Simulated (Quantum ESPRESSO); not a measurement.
# KCo2Se2: energy against a fixed spin moment

Aim: the energy of KCo2Se2 as a function of the total spin moment of its primitive cell.

Calculated with Quantum ESPRESSO 7.5; PBEsol; plane waves with GBRV 1.5 PBEsol potentials, no spin-orbit coupling.

## 1. The structure

It takes space group I4/mmm (No. 139, tetragonal). The conventional cell has a = 3.898 Å, b = 3.898 Å, c = 13.341 Å, α = 90.00°, β = 90.00°, γ = 90.00°. Nearest to K lie 8 Se at 3.41 Å. Nearest to Co lie 4 Se at 2.35 Å. Se has 4 Co at 2.35 Å and 4 K at 3.41 Å nearest. Farther neighbours and most contacts between anions are not listed.

The cell comes from Materials Project 2023-11-01, a database of computed structures, and need not be the stable phase.

## 2. The free run

The input, pw.in:

```
&CONTROL
  calculation = 'scf'
  prefix = 'pwscf'
  outdir = './tmp'
  pseudo_dir = './pseudo'
  disk_io = 'nowf'
  tprnfor = .true.
  tstress = .true.
/
&SYSTEM
  ibrav = 0
  celldm(1) = 8
  nat = 5
  ntyp = 3
  ecutwfc = 40
  ecutrho = 280
  nbnd = 40
  occupations = 'smearing'
  smearing = 'fd'
  degauss = 0.00999582
  nspin = 2
  starting_magnetization(1) = 0
  starting_magnetization(2) = 0.1765
  starting_magnetization(3) = 0
/
&ELECTRONS
  conv_thr = 1d-08
  electron_maxstep = 150
  mixing_beta = 0.3
/
ATOMIC_SPECIES
K      39.0983 k_pbesol_v1.4.uspp.F.UPF
Co     58.9332 co_pbesol_v1.2.uspp.F.UPF
Se     78.9710 se_pbesol_v1.uspp.F.UPF
CELL_PARAMETERS alat
  -0.4603387012534    0.4603387012534    1.5756229346634
   0.4603387012534   -0.4603387012534    1.5756229346634
   0.4603387012534    0.4603387012534   -1.5756229346634
ATOMIC_POSITIONS crystal
K       0.0000000000    0.0000000000    0.0000000000
Co      0.2500000000    0.7500000000    0.5000000000
Co      0.7500000000    0.2500000000    0.5000000000
Se      0.3490740000    0.3490740000    0.0000000000
Se      0.6509260000    0.6509260000    0.0000000000
K_POINTS automatic
8 8 8 0 0 0
```

Launch:

```
> OMP_NUM_THREADS=1 mpirun -n 2 pw.x -nk 2 -in pw.in > pw.out
```

The program printed:

```text
Program PWSCF v.7.5 starts

     Message from routine setup:
     using ibrav=0 with symmetry is DISCOURAGED, use correct ibrav instead

     K-points division:     npool     =       2
     Subspace diagonalization in iterative solution of the eigenvalue problem:

     G-vector sticks info
     --------------------
     sticks:   dense  smooth     PW     G-vecs:    dense   smooth      PW
     Sum        2921    1671    599                54131    23407    4983

     Using Slab Decomposition

     bravais-lattice index     =            0
     lattice parameter (alat)  =       8.0000  a.u.
     unit-cell volume          =     683.8128 (a.u.)^3
     number of atoms/cell      =            5
     number of atomic types    =            3
     number of electrons       =        55.00
     number of Kohn-Sham states=           40
     kinetic-energy cutoff     =      40.0000  Ry
     charge density cutoff     =     280.0000  Ry
     scf convergence threshold =      1.0E-08
     mixing beta               =       0.3000
     number of iterations used =            8  plain     mixing
     Exchange-correlation= SLA  PW   PSX  PSC
                           (   1   4  10   8   0   0   0)

     celldm(1)=   8.000000  celldm(2)=   0.000000  celldm(3)=   0.000000
     celldm(4)=   0.000000  celldm(5)=   0.000000  celldm(6)=   0.000000

     crystal axes: (cart. coord. in units of alat)
               a(1) = (  -0.460339   0.460339   1.575623 )
               a(2) = (   0.460339  -0.460339   1.575623 )
               a(3) = (   0.460339   0.460339  -1.575623 )

     reciprocal axes: (cart. coord. in units 2 pi/alat)
               b(1) = (  0.000000  1.086157  0.317335 )
               b(2) = (  1.086157  0.000000  0.317335 )
               b(3) = (  1.086157  1.086157  0.000000 )

     PseudoPot. # 1 for K  read from file:
     k_pbesol_v1.4.uspp.F.UPF
     Pseudo is Ultrasoft + core correction, Zval =  9.0
     Generated by new atomic code, or converted to UPF format
     Using radial grid of  841 points,  6 beta functions with:
                l(1) =   0
                l(2) =   0
                l(3) =   1
                l(4) =   1
                l(5) =   2
                l(6) =   2
     Q(r) pseudized with  6 coefficients,  rinner =    1.500   1.500   1.500
                                                       1.500   1.500

     PseudoPot. # 2 for Co read from file:
     co_pbesol_v1.2.uspp.F.UPF
     Pseudo is Ultrasoft + core correction, Zval = 17.0
     Generated by new atomic code, or converted to UPF format
     Using radial grid of  863 points,  6 beta functions with:
                l(1) =   0
                l(2) =   0
                l(3) =   1
                l(4) =   1
                l(5) =   2
                l(6) =   2
     Q(r) pseudized with  8 coefficients,  rinner =    1.200   1.200   1.200
                                                       1.200   1.200

     PseudoPot. # 3 for Se read from file:
     se_pbesol_v1.uspp.F.UPF
     Pseudo is Ultrasoft + core correction, Zval =  6.0
     Generated by new atomic code, or converted to UPF format
     Using radial grid of  877 points,  6 beta functions with:
                l(1) =   0
                l(2) =   0
                l(3) =   1
                l(4) =   1
                l(5) =   2
                l(6) =   2
     Q(r) pseudized with  8 coefficients,  rinner =    1.300   1.300   1.300
                                                       1.300   1.300

     atomic species   valence    mass     pseudopotential
     K                 9.00    39.09830     K ( 1.00)
     Co               17.00    58.93320     Co( 1.00)
     Se                6.00    78.97100     Se( 1.00)

     Starting magnetic structure
     atomic species   magnetization
     K               0.000
     Co              0.176
     Se              0.000

     16 Sym. Ops., with inversion, found

   Cartesian axes

     site n.     atom                  positions (alat units)
         1        K      tau(   1) = (   0.0000000   0.0000000   0.0000000  )
         2        Co     tau(   2) = (   0.4603387  -0.0000000   0.7878115  )
         3        Co     tau(   3) = (  -0.0000000   0.4603387   0.7878115  )
         4        Se     tau(   4) = (   0.0000000   0.0000000   1.1000180  )
         5        Se     tau(   5) = (   0.0000000   0.0000000   2.0512279  )

     number of k points=    59  Fermi-Dirac smearing, width (Ry)=  0.0100
                       cart. coord. in units 2pi/alat
        k(    1) = (   0.0000000   0.0000000   0.0000000), wk =   0.0019531
        k(    2) = (   0.1357696   0.1357696   0.0000000), wk =   0.0078125
        k(    3) = (   0.2715392   0.2715392   0.0000000), wk =   0.0078125
        k(    4) = (   0.4073088   0.4073088   0.0000000), wk =   0.0078125
        k(    5) = (  -0.5430784  -0.5430784   0.0000000), wk =   0.0039062
        [... 54 further k-points ...]

     Dense  grid:    54131 G-vectors     FFT dimensions: (  75,  75,  75)

     Smooth grid:    23407 G-vectors     FFT dimensions: (  60,  60,  60)

     Check: negative core charge=   -0.000015
     Generating pointlists ...
     new r_m :   0.3326 (alat units)  2.6606 (a.u.) for type    1
     new r_m :   0.2294 (alat units)  1.8355 (a.u.) for type    2
     new r_m :   0.2294 (alat units)  1.8355 (a.u.) for type    3

     Initial potential from superposition of free atoms

     starting charge      52.4962, renormalised to      55.0000
     Starting wfcs are   42 randomized atomic wfcs

     Self-consistent Calculation

     iteration #  1     ecut=    40.00 Ry     beta= 0.30
     Davidson diagonalization with overlap
     ethr =  1.00E-02,  avg # of iterations =  6.2

     total energy              =    -728.11523793 Ry
     estimated scf accuracy    <      32.31408750 Ry

     total magnetization       =     2.70 Bohr mag/cell
     absolute magnetization    =     3.33 Bohr mag/cell

     iteration #  2     ecut=    40.00 Ry     beta= 0.30
     Davidson diagonalization with overlap
     ethr =  1.00E-02,  avg # of iterations =  3.3

     total energy              =    -738.87103416 Ry
     estimated scf accuracy    <      37.36464817 Ry

     total magnetization       =     0.18 Bohr mag/cell
     absolute magnetization    =     0.29 Bohr mag/cell

     iteration #  3     ecut=    40.00 Ry     beta= 0.30
     Davidson diagonalization with overlap
     ethr =  1.00E-02,  avg # of iterations =  2.0

     total energy              =    -739.04793060 Ry
     estimated scf accuracy    <       5.25119569 Ry

     total magnetization       =     1.32 Bohr mag/cell
     absolute magnetization    =     1.38 Bohr mag/cell

     [... further iterations left out ...]

     iteration # 16     ecut=    40.00 Ry     beta= 0.30
     Davidson diagonalization with overlap
     ethr =  7.17E-09,  avg # of iterations =  9.1

     total energy              =    -740.25117651 Ry
     estimated scf accuracy    <       0.00000047 Ry

     total magnetization       =     2.24 Bohr mag/cell
     absolute magnetization    =     2.32 Bohr mag/cell

     iteration # 17     ecut=    40.00 Ry     beta= 0.30
     Davidson diagonalization with overlap
     ethr =  8.52E-10,  avg # of iterations =  5.3

     total energy              =    -740.25117772 Ry
     estimated scf accuracy    <       0.00000034 Ry

     total magnetization       =     2.25 Bohr mag/cell
     absolute magnetization    =     2.33 Bohr mag/cell

     iteration # 18     ecut=    40.00 Ry     beta= 0.30
     Davidson diagonalization with overlap
     ethr =  6.14E-10,  avg # of iterations =  2.0

     total energy              =    -740.25117779 Ry
     estimated scf accuracy    <       0.00000007 Ry

     total magnetization       =     2.25 Bohr mag/cell
     absolute magnetization    =     2.33 Bohr mag/cell

     iteration # 19     ecut=    40.00 Ry     beta= 0.30
     Davidson diagonalization with overlap
     ethr =  1.26E-10,  avg # of iterations =  2.6

     Magnetic moment per site  (integrated on atomic sphere of radius R)
     atom   1 (R=0.333)  charge=  8.0503  magn=  0.0174
     atom   2 (R=0.229)  charge= 15.3145  magn=  1.0087
     atom   3 (R=0.229)  charge= 15.3145  magn=  1.0087
     atom   4 (R=0.229)  charge=  3.3493  magn=  0.0414
     atom   5 (R=0.229)  charge=  3.3493  magn=  0.0414

     End of self-consistent calculation

     Number of k-points >= 100: set verbosity='high' to print the bands.

     the Fermi energy is     9.0577 ev

!    total energy              =    -740.25117780 Ry
     estimated scf accuracy    <          7.8E-10 Ry
     smearing contrib. (-TS)   =      -0.01908508 Ry
     internal energy E=F+TS    =    -740.23209273 Ry

     The total energy is F=E-TS. E is the sum of the following terms:
     one-electron contribution =    -659.33601738 Ry
     hartree contribution      =     350.31199616 Ry
     xc contribution           =    -132.63148727 Ry
     ewald contribution        =    -298.57658424 Ry

     total magnetization       =     2.25 Bohr mag/cell
     absolute magnetization    =     2.33 Bohr mag/cell

     convergence has been achieved in  19 iterations

     Forces acting on atoms (cartesian axes, Ry/au):

     atom    1 type  1   force =    -0.00000000   -0.00000000    0.00000000
     atom    2 type  2   force =    -0.00000000    0.00000000    0.00000000
     atom    3 type  2   force =     0.00000000    0.00000000   -0.00000000
     atom    4 type  3   force =     0.00000000    0.00000000   -0.01247835
     atom    5 type  3   force =    -0.00000000   -0.00000000    0.01247835

     Total force =     0.017647     Total SCF correction =     0.000031

     Computing stress (Cartesian axis) and pressure

          total   stress  (Ry/bohr**3)                   (kbar)     P=      -42.66
  -0.00031795  -0.00000000  -0.00000000          -46.77       -0.00       -0.00
  -0.00000000  -0.00031795   0.00000000           -0.00      -46.77        0.00
   0.00000000   0.00000000  -0.00023408            0.00        0.00      -34.43

=------------------------------------------------------------------------------=
   JOB DONE.
=------------------------------------------------------------------------------=
```

Wall time 5.5 min (2 MPI ranks of Intel Xeon 6975P-C (Granite Rapids), shared host); peak memory 0.64 GiB.

Spin moment in the atom's sphere by atom:

```tsv
atom	spin moment in the atom's sphere (μB)
K1	0.02
Co2	1.01
Co3	1.01
Se4	0.04
Se5	0.04
```

This step gave:

```yaml
smearing_term_ts: 0.2597 eV
pressure: -4.266 GPa
magnetization: 2.252 μB
absolute_magnetization: 2.331 μB
final_state: ferromagnetic
```

## 3. Moment fixed at 0 μB

The two spin channels are filled to separate Fermi energies, so that the total moment meets the target. Half of the up one less the down one is the slope dE/dM.

pw.in: that of step 2 with these lines changed.

```diff
@@ -16,3 +16,3 @@
   ecutrho = 280
-  nbnd = 40
+  nbnd = 39
   occupations = 'smearing'
@@ -22,4 +22,5 @@
   starting_magnetization(1) = 0
-  starting_magnetization(2) = 0.1765
+  starting_magnetization(2) = 0.0088
   starting_magnetization(3) = 0
+  tot_magnetization = 0
 /
```

The program printed:

```text
     [... lines left out ...]
Program PWSCF v.7.5 starts
     [... lines left out ...]
     number of atoms/cell      =            5
     [... lines left out ...]
     number of electrons       =        55.00 (up:  27.50, down:  27.50)
     number of Kohn-Sham states=           39
     kinetic-energy cutoff     =      40.0000  Ry
     charge density cutoff     =     280.0000  Ry
     scf convergence threshold =      1.0E-08
     [... lines left out ...]
     16 Sym. Ops., with inversion, found
     [... lines left out ...]
     number of k points=    59  Fermi-Dirac smearing, width (Ry)=  0.0100
     [... lines left out ...]
     iteration # 17     ecut=    40.00 Ry     beta= 0.30
     [... lines left out ...]
     Magnetic moment per site  (integrated on atomic sphere of radius R)
     atom   1 (R=0.333)  charge=  8.0510  magn= -0.0000
     atom   2 (R=0.229)  charge= 15.3218  magn=  0.0000
     atom   3 (R=0.229)  charge= 15.3218  magn=  0.0000
     atom   4 (R=0.229)  charge=  3.3412  magn= -0.0000
     atom   5 (R=0.229)  charge=  3.3412  magn= -0.0000
     [... lines left out ...]
     the spin up/dw Fermi energies are     9.1455    9.1456 ev
!    total energy              =    -740.24515679 Ry
     estimated scf accuracy    <          2.7E-09 Ry
     smearing contrib. (-TS)   =      -0.02828842 Ry
     [... lines left out ...]
     total magnetization       =    -0.00 Bohr mag/cell
     absolute magnetization    =     0.00 Bohr mag/cell
     convergence has been achieved in  17 iterations
     [... lines left out ...]
     Total force =     0.024395     Total SCF correction =     0.000049
     [... lines left out ...]
          total   stress  (Ry/bohr**3)                   (kbar)     P=      -55.48
     [... lines left out ...]
```

It took 5.1 min on 2 MPI ranks; peak memory 0.63 GiB; 10 min of CPU time.

Read from the output:

```
magnetization                                 : 0 μB
absolute magnetization                        : 0 μB
half the difference of the two Fermi energies : 0 meV
largest moment                                : 0 μB
```

## 4. Moment fixed at 0.575 μB

pw.in: that of step 3 with these lines changed.

```diff
@@ -22,5 +22,5 @@
   starting_magnetization(1) = 0
-  starting_magnetization(2) = 0.0088
+  starting_magnetization(2) = 0.0169
   starting_magnetization(3) = 0
-  tot_magnetization = 0
+  tot_magnetization = 0.575
 /
```

The program printed:

```text
     [... lines left out ...]
Program PWSCF v.7.5 starts
     [... lines left out ...]
     number of atoms/cell      =            5
     [... lines left out ...]
     number of electrons       =        55.00 (up:  27.79, down:  27.21)
     number of Kohn-Sham states=           39
     kinetic-energy cutoff     =      40.0000  Ry
     charge density cutoff     =     280.0000  Ry
     scf convergence threshold =      1.0E-08
     [... lines left out ...]
     16 Sym. Ops., with inversion, found
     [... lines left out ...]
     number of k points=    59  Fermi-Dirac smearing, width (Ry)=  0.0100
     [... lines left out ...]
     iteration # 16     ecut=    40.00 Ry     beta= 0.30
     [... lines left out ...]
     Magnetic moment per site  (integrated on atomic sphere of radius R)
     atom   1 (R=0.333)  charge=  8.0509  magn=  0.0024
     atom   2 (R=0.229)  charge= 15.3213  magn=  0.2790
     atom   3 (R=0.229)  charge= 15.3213  magn=  0.2790
     atom   4 (R=0.229)  charge=  3.3415  magn=  0.0057
     atom   5 (R=0.229)  charge=  3.3415  magn=  0.0057
     [... lines left out ...]
     the spin up/dw Fermi energies are     9.0994    9.1827 ev
!    total energy              =    -740.24609552 Ry
     estimated scf accuracy    <          8.9E-10 Ry
     smearing contrib. (-TS)   =      -0.02688278 Ry
     [... lines left out ...]
     total magnetization       =     0.58 Bohr mag/cell
     absolute magnetization    =     0.62 Bohr mag/cell
     convergence has been achieved in  16 iterations
     [... lines left out ...]
     Total force =     0.024448     Total SCF correction =     0.000005
     [... lines left out ...]
          total   stress  (Ry/bohr**3)                   (kbar)     P=      -54.53
     [... lines left out ...]
```

Run time: 4.7 min. Hardware: 2 MPI ranks; peak memory 0.63 GiB.

Spin moment in the atom's sphere by atom:

```tsv
atom	spin moment in the atom's sphere (μB)
K1	0.002
Co2	0.279
Co3	0.279
Se4	0.006
Se5	0.006
```

Read from the output:

| Item | Value |
| --- | --- |
| magnetization | 0.575 μB |
| absolute magnetization | 0.619 μB |
| half the difference of the two Fermi energies | -41.7 meV |

## 5. Moment fixed at 1.151 μB

pw.in: that of step 4 with these lines changed.

```diff
@@ -16,3 +16,3 @@
   ecutrho = 280
-  nbnd = 39
+  nbnd = 40
   occupations = 'smearing'
@@ -22,5 +22,5 @@
   starting_magnetization(1) = 0
-  starting_magnetization(2) = 0.0169
+  starting_magnetization(2) = 0.0339
   starting_magnetization(3) = 0
-  tot_magnetization = 0.575
+  tot_magnetization = 1.151
 /
```

The program printed:

```text
     [... lines left out ...]
Program PWSCF v.7.5 starts
     [... lines left out ...]
     number of atoms/cell      =            5
     [... lines left out ...]
     number of electrons       =        55.00 (up:  28.08, down:  26.92)
     number of Kohn-Sham states=           40
     kinetic-energy cutoff     =      40.0000  Ry
     charge density cutoff     =     280.0000  Ry
     scf convergence threshold =      1.0E-08
     [... lines left out ...]
     16 Sym. Ops., with inversion, found
     [... lines left out ...]
     number of k points=    59  Fermi-Dirac smearing, width (Ry)=  0.0100
     [... lines left out ...]
     iteration # 17     ecut=    40.00 Ry     beta= 0.30
     [... lines left out ...]
     Magnetic moment per site  (integrated on atomic sphere of radius R)
     atom   1 (R=0.333)  charge=  8.0507  magn=  0.0066
     atom   2 (R=0.229)  charge= 15.3200  magn=  0.5420
     atom   3 (R=0.229)  charge= 15.3200  magn=  0.5420
     atom   4 (R=0.229)  charge=  3.3428  magn=  0.0151
     atom   5 (R=0.229)  charge=  3.3428  magn=  0.0151
     [... lines left out ...]
     the spin up/dw Fermi energies are     9.0700    9.1831 ev
!    total energy              =    -740.24829480 Ry
     estimated scf accuracy    <          4.1E-10 Ry
     smearing contrib. (-TS)   =      -0.02374699 Ry
     [... lines left out ...]
     total magnetization       =     1.15 Bohr mag/cell
     absolute magnetization    =     1.22 Bohr mag/cell
     convergence has been achieved in  17 iterations
     [... lines left out ...]
     Total force =     0.024436     Total SCF correction =     0.000012
     [... lines left out ...]
          total   stress  (Ry/bohr**3)                   (kbar)     P=      -52.56
     [... lines left out ...]
```

Elapsed: 5.1 min, on 2 MPI ranks; peak memory 0.64 GiB.

Numbers from this step:

```
magnetization                                 : 1.151 μB
absolute magnetization                        : 1.218 μB
half the difference of the two Fermi energies : -56.6 meV
largest moment                                : 0.5420 μB
```

## 6. E(M)

The runs not shown differ in the target, the start and the number of states alone. The point at 2.25 μB is the free run, entered with slope zero.

Table of energy over the lowest by total spin moment:

```tsv
total spin moment (μB a cell)	energy over the lowest (meV a cell)
0.00	81.9
0.57	69.1
1.15	39.2
1.73	10.6
2.25	0
2.30	0.1000
2.88	16.5
3.45	62.8
```

The dE/dM by total spin moment:

```tsv
total spin moment (μB a cell)	dE/dM (meV/μB)
0.00	-0.0224
0.57	-41.7
1.15	-56.6
1.73	-38.0
2.25	0
2.30	4.09
2.88	53.4
3.45	110
```

The largest site moment by total spin moment:

```tsv
total spin moment (μB a cell)	largest site moment (μB)
0.00	2.0e-5
0.57	0.279
1.15	0.542
1.73	0.789
2.25	1.01
2.30	1.03
2.88	1.27
3.45	1.50
```

## 7. Outcome

| Quantity | Value |
| --- | --- |
| moment of the free run | 2.25 μB a cell |
| energy at zero total moment | 81.9 meV a cell over the lowest |
| ΔE/ΔM² from the lowest point to 2.88 and to 1.73 μB | 42 and 38 meV/μB² |

In words: At zero total moment the site moments vanish, so the 82 meV a cell is the energy of forming them. The points show one minimum alone. All runs start parallel; opposed orders may lie lower. Energies are free energies at an electronic temperature of 1580 K, which lowers moments and differences where the moments are itinerant.

[Logs and program files are shortened in this print: banners, set-up blocks, solver, clock and traceback lines can be left out without a mark of their own.]

[Logs are printed without paths, hosts, clocks, repeated set-up lines and the standing remarks that a program may print on its own settings, such as how far it seeks lower states.]

[Hosts, paths, dates, database ids (printed as entryN), source tags and the programs' standing remarks are cut or masked in the printed files.]

[Where a cell is said to come from a database of computed structures, the database is the Materials Project.]
